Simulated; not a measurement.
# Li2CrCl4 (C2/m): how robust is the cRPA U?

Aim: hold the target of a cRPA run on Li2CrCl4 (C2/m) and move one thing at a time.

Main program and level: unnamed code; constrained RPA on LDA, plane waves, PAW.

## (1) The structure

The structure is monoclinic, space group C2/m (No. 12). The conventional cell has a = 7.487 Å, b = 10.154 Å, c = 3.798 Å, α = 90.00°, β = 95.47°, γ = 90.00°. Nearest to Li lie 6 Cl at 2.54 to 2.79 Å. Nearest to Cr lie 6 Cl at 2.40 to 2.85 Å. Cl has 2 Cr at 2.40 to 2.85 Å and 2 Li at 2.54 Å nearest. Nearest to Cl lie 1 Cr at 2.40 Å and 4 Li at 2.54 to 2.79 Å. Farther neighbours and most contacts between anions are not listed.

Structure file:

```cif
data_structure
_symmetry_space_group_name_H-M 'C2/m'
_symmetry_Int_Tables_number 12
_cell_length_a 7.4871
_cell_length_b 10.1544
_cell_length_c 3.7978
_cell_angle_alpha 90.000
_cell_angle_beta 95.475
_cell_angle_gamma 90.000
_cell_volume 287.42
loop_
_atom_site_label
_atom_site_type_symbol
_atom_site_symmetry_multiplicity
_atom_site_Wyckoff_symbol
_atom_site_fract_x
_atom_site_fract_y
_atom_site_fract_z
_atom_site_occupancy
Li1 Li 4 f 0.25000 0.25000 0.50000 1
Cr1 Cr 2 a 0.00000 0.00000 0.00000 1
Cl1 Cl 4 i 0.24177 0.00000 0.46426 1
Cl2 Cl 4 g 0.50000 0.26323 0.00000 1
```

The cell and positions are those that the Materials Project relaxed with its own functionals (PBE, PBE+U or r2SCAN), kept fixed. The program's search for lower electronic states was switched off, so nothing shows that the state found is the lowest. The default PAW set here is soft_2. Its files were made with PBE.

## (2) Base: Cr t2g, bands v2 to c1, 2×2×4 mesh, medium accuracy

Constrained RPA screens the interaction with every transition except those inside the target bands, which a later many-body model would treat itself.

File input.yaml:

```yaml
crystal:
  lattice:
    - [2.60967489, 5.077206, 2.68400649]
    - [2.60967489, -5.077206, 2.68400649]
    - [2.45785546, 0.0, -2.89516586]
  atoms:
    - { symbol: Li, position: [0.0, 0.5, 0.5] }
    - { symbol: Li, position: [0.5, 0.0, 0.5] }
    - { symbol: Cr, position: [0.0, 0.0, 0.0] }
    - { symbol: Cl, position: [0.241772, 0.241772, 0.464263] }
    - { symbol: Cl, position: [0.236769, 0.763231, 0.0] }
    - { symbol: Cl, position: [0.758228, 0.758228, 0.535737] }
    - { symbol: Cl, position: [0.763231, 0.236769, 0.0] }
kpoints:
  mp_grid: { grid: [4, 4, 6] }
hamiltonian:
  xc: lda
scf:
  occupations: { method: gaussian, width: 0.08 }
  n_extra_bands: 19
  max_iter: 150
  lower_state_search: "off"
output:
  crpa:
    kmesh: [2, 2, 4]
    target_bands: [v2, c1]
    projections: [{ species: Cr, l: d, shell: 3, orbitals: [dxz, dyz, dxy] }]
  local_orbitals:
    kmesh: [4, 4, 8]
    orbitals: [{ species: Cr, l: d, shell: 3, orbitals: [dxz, dyz, dxy] }]
    window: { bands: [v2, c1] }
    seedname: lo
```

The run is started by

```console
> dft run input.yaml --threads 4 --pin off --max-ram 9216MiB --backend cpu --events-out ev --progress --plain --runs-dir out
```

Numbers of over 12 decimals in the logs are rounded to 6 here.

The log of the run:

```text
scf.n_extra_bands = 19 over 24 filled bands (N_el = 48.0): the run solves 43 bands
Engine: dft, aarch64-unknown-linux-gnu
Pseudopotentials: kind: paw
Pseudopotential: Li, paw, valence charge 3, recommended cutoff 420 eV (normal), Li.paw
Pseudopotential: Cr, paw, valence charge 14, recommended cutoff 420 eV (normal), Cr.paw
Pseudopotential: Cl, paw, valence charge 7, recommended cutoff 420 eV (normal), Cl.paw
Functional definition: SPW92
  exchange = slater_x
  correlation = pw_c
Crystal: 7 atoms, lattice volume = 143.709 Å³
Basis set: ecut = 420 eV, 2801 PW (Γ)
Bands: 43, of which v1, the nominal top of the filled ones, is band 24 counted from 1 (23 counted from 0)
Symmetry: 4 space group operations
Space group: C2/m (ITA 12), of the structure as read, at distance tolerance 5.2e-5 Å
k-points: 34 of 96
Non-local potential: Li, projectors of the file, l = 0: 3, l = 1: 2, l = 2: 1
Non-local potential: Cr, projectors of the file, l = 0: 3, l = 1: 2, l = 2: 3, l = 3: 1
Non-local potential: Cl, projectors of the file, l = 0: 2, l = 1: 2, l = 2: 2
PAW form: soft (Blöchl's): semilocal exchange-correlation on the pseudo side does not see the compensation charge
PAW frozen core: Cr, regenerated for the run's functional, and the local potential with it (the file was generated under x = pbe(κ = 0.804, μ = 0.219515), c = pbe(β = 0.066725))
PAW frozen core: Cl, regenerated for the run's functional, and the local potential with it (the file was generated under x = pbe(κ = 0.804, μ = 0.219515), c = pbe(β = 0.066725))
PAW one-centre angular grid: Li, 110 points (default); XC on 64 Gauss nodes
PAW one-centre angular grid: Cr, 590 points (default); XC on 64 Gauss nodes
PAW one-centre angular grid: Cl, 110 points (default); XC on 64 Gauss nodes
Initial density: superposition of atomic densities (neutral atoms: chi_scale 0, normalization atom), corrected by the library's trained network
Initial wavefunctions: pseudopotential atomic-orbital guess
Functional: x = slater, c = lda
SCF iter   1: F=—  HF=-7910.021832 eV  |F-HF|=—  |Δ(HF+E_count)|=         —  Δρ=1.02e-2  dr2=8.84e-2  ethr=1.77e-3  ⟨swp⟩=5.5  Hψ=6266  notcnv=0  defer=225
preconditioner: auto → LDOS  [metal: Δε(μ)=0.004 eV  Ē_g=12.546 eV  σ=0.080 eV  W_gap=0.03  n_scr=32 (ndim 8)  ℏωp=18.6 eV  f_vac=0.046  D(μ)=20.38/eV (n_scr^D=304)  β→1.0]
SCF iter   2: F=—  HF=-7910.057560 eV  |F-HF|=—  |Δ(HF+E_count)|=   3.57e-2  Δρ=2.84e-2  dr2=4.03e-1  ethr=1.84e-4  ⟨swp⟩=2.0  Hψ=2802  notcnv=0  defer=389  recentre
SCF iter   3: F=—  HF=-7910.010300 eV  |F-HF|=—  |Δ(HF+E_count)|=   4.73e-2  Δρ=1.39e-2  dr2=1.12e-1  ethr=1.84e-4  ⟨swp⟩=2.0  Hψ=2132  notcnv=0  defer=389
[...]
SCF iter  13: F=—  HF=-7909.990034 eV  |F-HF|=—  |Δ(HF+E_count)|=   1.33e-6  Δρ=1.75e-4  dr2=1.66e-5  ethr=6.27e-9  ⟨swp⟩=2.1  Hψ=1519  notcnv=0  defer=373  recentre
SCF iter  14: F=—  HF=-7909.990032 eV  |F-HF|=—  |Δ(HF+E_count)|=   2.17e-6  Δρ=2.86e-5  dr2=4.72e-7  ethr=6.27e-9  ⟨swp⟩=1.1  Hψ=1072  notcnv=0  defer=373
SCF iter  15: F=-7909.990032 eV  HF=-7909.990032 eV  |F-HF|=4.79e-8  |Δ(HF+E_count)|=   3.77e-8  Δρ=1.06e-5  dr2=7.10e-8  ethr=2.08e-10  ⟨swp⟩=8.1  Hψ=6217  notcnv=0
SCF 1 converged in 15 iterations: F = -7909.990032 eV  dr2 = 7.10e-8
[...]
NSCF: frozen V_eff on 46 k-points
NSCF: frozen V_eff on 9 k-points
[...]
cRPA screening: q 1/16
cRPA screening: q 2/16
cRPA screening: q 4/16 (q-point 3)
cRPA screening: q 5/16
cRPA screening: q 7/16 (q-point 6)
cRPA screening: q 11/16 (q-point 7)
cRPA screening: q 13/16
cRPA screening: q 14/16
cRPA screening: q 16/16 (q-point 15)
SCF converged after 15 iterations
Free energy (F): -7909.990032 eV
Harris-Foulkes:  -7909.990032 eV  (|F-HF|=4.79e-8)
Internal energy: -7909.920846 eV  (E = F + TS)
E sigma→0 (E₀):  -7909.955439 eV
Entropy (-TS):   -0.069186 eV (-9.884 meV/atom)
Fermi energy:    4.851404 eV
--- Per-component energies (eV) ---
  E_band       = -591.993603
  E_kinetic    = 1024.503751
  E_local      = -3857.720216  (includes V_loc(G=0)·N_el)
  E_nonlocal   = 141.307188
  E_hartree    = 1521.004028
  E_xc         = -578.485381
  E_vxc        = -684.740415  (∫ρ·V_xc dr)
  E_paw        = -3680.142782  (= ΣΔE_a)
  E_vpaw       = -257.358939  (= ΣTr[D̂ρ^β])
  E_aug_tail   = 0.000756  (compensation charges beyond the density's cutoff)
  E_ewald      = -2481.515281
  E_core_change = 1.127092  (= ΣΔE_core)
  E_smearing   = -0.069186  (= −TS)
  E_closure    = -0.000000  (closes the sum)
  Σ components = -7909.990032   (vs F -7909.990032, Δ=0.00e0)
--- Band table (eV; the first three rows and the last of 34) ---
  k-point 0: bands = [... 20 lower, 1.4119, 1.5518, 4.3647, 4.8367, 4.8968, 5.1464, 6.2315, 7.3303, ... 15 higher]
  k-point 1: bands = [... 20 lower, 1.2910, 1.4718, 4.5997, 4.8326, 4.8651, 5.1109, 6.1428, 7.9070, ... 15 higher]
  k-point 2: bands = [... 20 lower, 0.8751, 1.3006, 4.7756, 4.8393, 4.8739, 5.2793, 5.9683, 8.9407, ... 15 higher]
  k-point 33: bands = [... 20 lower, 0.8970, 1.3831, 4.6098, 4.6664, 4.9061, 5.4567, 6.2720, 8.1440, ... 15 higher]
--- cRPA (band scheme, projected local orbitals): target bands 23..25 (1-based), 3 Wannier function(s), 2×2×4 mesh, 50 bands' worth read of 55 solved, ecut_chi 136.0 eV, v(q+G=0) probe_charge, pair densities all_electron ---
  χ-basis size per q: N_G = 510..530
  window electrons = 4.0000, filled by tetrahedron_uncorrected; constrained ε̄⁻¹(q = 0, 0) head = 0.114280; min gauge Gram eig = 0.7843
  Kanamori averages over each shell's own Wannier functions (sites counted from 0, functions from 1):
    Site 2, 3D, 3 of 5 d orbitals (Wannier functions 1, 2, 3; wannier90's mr 2, 3, 5):
      screened: U = 2.4318 eV, U' = 1.5369 eV, J = 0.3876 eV
      screened, to within: U = 2.0e-3 eV, U' = 2.0e-3 eV, J = 6.4e-4 eV
      bare: V = 17.1322 eV, V' = 15.8754 eV, J = 0.6068 eV
  Hermiticity witness max|P − P†| over intra, direct and exchange elements: 3.55e-15 eV (screened), 9.98e-26 eV (bare)
  Reality witness max|Im| over intra, direct and exchange elements: 6.07e-18 eV (screened), 1.39e-17 eV (bare)
```

Elapsed: 82 s, on 4 threads of Arm Neoverse V2, shared host; peak memory 0.66 GiB; 5.2 min of CPU time.

Numbers from this step:

```
U                                                 : 2.432 eV
U prime (inter-orbital)                           : 1.537 eV
J                                                 : 0.3876 eV
bare V                                            : 17.13 eV
bare J                                            : 0.6068 eV
stated bound on U                                 : 0.001941 eV
U over bare V                                     : 0.1419
electrons in the window                           : 4.000
head of the constrained inverse dielectric matrix : 0.1143
least eigenvalue of the projection's overlap      : 0.7843
target functions                                  : 3
bands in the sums                                 : 50
r.m.s. miss of the model bands                    : 4.26e-4 eV
width of the target bands                         : 0.6394 eV
weight of the projected orbitals in the window    : 0.9155
```

On the Cr t2g shell, screening brings the on-site interaction from 17.1 eV down to U = 2.43 eV.

## (3) Changed: 2×2×2 mesh

input.yaml: that of step 2 with these lines changed.

```diff
@@ -24,9 +24,4 @@
   crpa:
-    kmesh: [2, 2, 4]
+    kmesh: [2, 2, 2]
     target_bands: [v2, c1]
     projections: [{ species: Cr, l: d, shell: 3, orbitals: [dxz, dyz, dxy] }]
-  local_orbitals:
-    kmesh: [4, 4, 8]
-    orbitals: [{ species: Cr, l: d, shell: 3, orbitals: [dxz, dyz, dxy] }]
-    window: { bands: [v2, c1] }
-    seedname: lo
```

The log of the run:

```text
[...]
Crystal: 7 atoms, lattice volume = 143.709 Å³
Basis set: ecut = 420 eV, 2801 PW (Γ)
Bands: 43, of which v1, the nominal top of the filled ones, is band 24 counted from 1 (23 counted from 0)
Symmetry: 4 space group operations
[...]
k-points: 34 of 96
[...]
SCF iter   1: F=—  HF=-7910.021832 eV  |F-HF|=—  |Δ(HF+E_count)|=         —  Δρ=1.02e-2  dr2=8.84e-2  ethr=1.77e-3  ⟨swp⟩=5.5  Hψ=6266  notcnv=0  defer=225
[...]
SCF iter  15: F=-7909.990032 eV  HF=-7909.990032 eV  |F-HF|=4.79e-8  |Δ(HF+E_count)|=   3.77e-8  Δρ=1.06e-5  dr2=7.10e-8  ethr=2.08e-10  ⟨swp⟩=8.1  Hψ=6217  notcnv=0
SCF 1 converged in 15 iterations: F = -7909.990032 eV  dr2 = 7.10e-8
[...]
NSCF: frozen V_eff on 6 k-points
[...]
cRPA screening: q 1/8
cRPA screening: q 2/8
cRPA screening: q 3/8
cRPA screening: q 5/8 (q-point 4)
cRPA screening: q 7/8
cRPA screening: q 8/8
SCF converged after 15 iterations
Free energy (F): -7909.990032 eV
[...]
Internal energy: -7909.920846 eV  (E = F + TS)
E sigma→0 (E₀):  -7909.955439 eV
Entropy (-TS):   -0.069186 eV (-9.884 meV/atom)
Fermi energy:    4.851404 eV
[...]
--- Band table (eV; the first three rows and the last of 34) ---
  k-point 0: bands = [... 20 lower, 1.4119, 1.5518, 4.3647, 4.8367, 4.8968, 5.1464, 6.2315, 7.3303, ... 15 higher]
  k-point 1: bands = [... 20 lower, 1.2910, 1.4718, 4.5997, 4.8326, 4.8651, 5.1109, 6.1428, 7.9070, ... 15 higher]
  k-point 2: bands = [... 20 lower, 0.8751, 1.3006, 4.7756, 4.8393, 4.8739, 5.2793, 5.9683, 8.9407, ... 15 higher]
  k-point 33: bands = [... 20 lower, 0.8970, 1.3831, 4.6098, 4.6664, 4.9061, 5.4567, 6.2720, 8.1440, ... 15 higher]
[...]
χ-basis size per q: N_G = 510..530
[...]
Site 2, 3D, 3 of 5 d orbitals (Wannier functions 1, 2, 3; wannier90's mr 2, 3, 5):
      screened: U = 3.3166 eV, U' = 2.4259 eV, J = 0.3498 eV
      screened, to within: U = 3.1e-3 eV, U' = 3.1e-3 eV, J = 6.3e-4 eV
      bare: V = 16.8228 eV, V' = 15.5049 eV, J = 0.5805 eV
[...]
```

Run time: 38 s. Hardware: 4 threads; peak memory 0.62 GiB; 2.4 min of CPU time.

This step gave:

| Quantity | Value |
| --- | --- |
| U | 3.317 eV |
| U prime (inter-orbital) | 2.426 eV |
| J | 0.3498 eV |
| bare V | 16.82 eV |
| bare J | 0.5805 eV |
| stated bound on U | 0.003097 eV |
| U over bare V | 0.1972 |
| electrons in the window | 4 |
| head of the constrained inverse dielectric matrix | 0.2996 |
| least eigenvalue of the projection's overlap | 0.7843 |
| target functions | 3 |
| bands in the sums | 50 |
| width of the target bands | 0.6394 eV |
| weight of the projected orbitals in the window | 0.9155 |

On the Cr t2g shell, screening brings the on-site interaction from 16.8 eV down to U = 3.32 eV.

## (4) Changed: accuracy low

input.yaml: that of step 3 with these lines changed.

```diff
@@ -24,4 +24,5 @@
   crpa:
-    kmesh: [2, 2, 2]
+    kmesh: [2, 2, 4]
     target_bands: [v2, c1]
     projections: [{ species: Cr, l: d, shell: 3, orbitals: [dxz, dyz, dxy] }]
+    accuracy: low
```

The log of the run:

```text
[...]
Crystal: 7 atoms, lattice volume = 143.709 Å³
Basis set: ecut = 420 eV, 2801 PW (Γ)
Bands: 43, of which v1, the nominal top of the filled ones, is band 24 counted from 1 (23 counted from 0)
Symmetry: 4 space group operations
[...]
k-points: 34 of 96
[...]
k-point 33: bands = [... 20 lower, 0.8970, 1.3831, 4.6098, 4.6664, 4.9061, 5.4567, 6.2720, 8.1440, ... 15 higher]
[...]
χ-basis size per q: N_G = 510..530
[...]
Site 2, 3D, 3 of 5 d orbitals (Wannier functions 1, 2, 3; wannier90's mr 2, 3, 5):
      screened: U = 2.4310 eV, U' = 1.5365 eV, J = 0.3874 eV
      screened, to within: U = 2.0e-2 eV, U' = 2.0e-2 eV, J = 5.8e-3 eV
      bare: V = 17.1322 eV, V' = 15.8754 eV, J = 0.6068 eV
[...]
[key lines of the parts left out:]
SCF converged after 15 iterations
Free energy (F): -7909.990032 eV
Fermi energy:    4.851404 eV
```

Run time: 49 s. Hardware: 4 threads; peak memory 0.61 GiB; 3.1 min of CPU time.

This step gave:

- U: 2.431 eV
- U prime (inter-orbital): 1.537 eV
- J: 0.3874 eV
- bare V: 17.13 eV
- bare J: 0.6068 eV
- stated bound on U: 0.01978 eV
- U over bare V: 0.1419
- electrons in the window: 4.000
- head of the constrained inverse dielectric matrix: 0.1143
- least eigenvalue of the projection's overlap: 0.7843
- target functions: 3
- bands in the sums: 50
- width of the target bands: 0.6394 eV
- weight of the projected orbitals in the window: 0.9155

On the Cr t2g shell, screening brings the on-site interaction from 17.1 eV down to U = 2.43 eV.

## (5) Changed: sums over states

input.yaml: that of step 4 with these lines changed.

```diff
@@ -27,2 +27,4 @@
     projections: [{ species: Cr, l: d, shell: 3, orbitals: [dxz, dyz, dxy] }]
-    accuracy: low
+    accuracy: sum_over_states
+    n_empty_bands: 96
+    ecut_chi: 136
```

The log of the run:

```text
[...]
Crystal: 7 atoms, lattice volume = 143.709 Å³
Basis set: ecut = 420 eV, 2801 PW (Γ)
Bands: 43, of which v1, the nominal top of the filled ones, is band 24 counted from 1 (23 counted from 0)
Symmetry: 4 space group operations
[...]
k-points: 34 of 96
[...]
χ-basis size per q: N_G = 510..530
[...]
U and J over all bands: no bound (output.crpa.accuracy: sum_over_states); those below are of the sums over the bands read on the sphere of ecut_chi, with what the atoms add
[...]
Site 2, 3D, 3 of 5 d orbitals (Wannier functions 1, 2, 3; wannier90's mr 2, 3, 5):
      screened: U = 2.5289 eV, U' = 1.4970 eV, J = 0.4315 eV
      bare: V = 17.1322 eV, V' = 15.8754 eV, J = 0.6068 eV
[...]
[key lines of the parts left out:]
SCF converged after 15 iterations
Free energy (F): -7909.990032 eV
Fermi energy:    4.851404 eV
```

Run time: 18 s. Hardware: 4 threads; peak memory 0.62 GiB.

This variant gives U = 2.53 eV against 2.43 eV. It is a finite sum over empty states with no bound on its error and stays out of the table below.

## (6) Changed: a window that cuts the target bands

input.yaml: that of step 5 with these lines changed.

```diff
@@ -25,6 +25,3 @@
     kmesh: [2, 2, 4]
-    target_bands: [v2, c1]
+    target_bands: [v1, c2]
     projections: [{ species: Cr, l: d, shell: 3, orbitals: [dxz, dyz, dxy] }]
-    accuracy: sum_over_states
-    n_empty_bands: 96
-    ecut_chi: 136
```

The log of the run:

```text
scf.n_extra_bands = 19 over 24 filled bands (N_el = 48.0): the run solves 43 bands
Engine: dft, aarch64-unknown-linux-gnu
Pseudopotentials: kind: paw
Pseudopotential: Li, paw, valence charge 3, recommended cutoff 420 eV (normal), Li.paw
Pseudopotential: Cr, paw, valence charge 14, recommended cutoff 420 eV (normal), Cr.paw
Pseudopotential: Cl, paw, valence charge 7, recommended cutoff 420 eV (normal), Cl.paw
[...]
k-point 2: bands = [... 20 lower, 0.8751, 1.3006, 4.7756, 4.8393, 4.8739, 5.2793, 5.9683, 8.9407, ... 15 higher]
  k-point 33: bands = [... 20 lower, 0.8970, 1.3831, 4.6098, 4.6664, 4.9061, 5.4567, 6.2720, 8.1440, ... 15 higher]
Error: cRPA refused: cRPA: at k-index 2 (counted from 0) a combination of the orbitals of output.crpa.projections has almost no weight in output.crpa.target_bands (least eigenvalue of their Gram matrix 7.46e-17, under 1e-3); select orbitals that those bands are made of
[key lines of the parts left out:]
SCF converged after 15 iterations
Free energy (F): -7909.990032 eV
Fermi energy:    4.851404 eV
```

Run time: 6.6 s. Hardware: 4 threads; peak memory 0.55 GiB.

The self-consistent loop converged; the step after it was not made. The program's words: cRPA refused: cRPA: at k-index 2 (counted from 0) a combination of the orbitals of output.crpa.projections has almost no weight in output.crpa.target_bands (least eigenvalue of their Gram matrix 7.46e-17, under 1e-3); select orbitals that those bands are made of

The fault put into this input: a window that cuts the target bands.

(Part 1 of 2 ends here.)

[Paths, hosts, dates, memory and timing lines, banners, echoed tables and standing remarks are left out of the program output.]

[Logs are printed without paths, hosts, clocks, repeated set-up lines and the standing remarks that a program may print on its own settings, such as how far it seeks lower states.]

[Runs of the session that timed out or met a known fault of the program may be left out.]

[Hosts, paths, dates, database ids (printed as entryN), source tags and the programs' standing remarks are cut or masked in the printed files.]
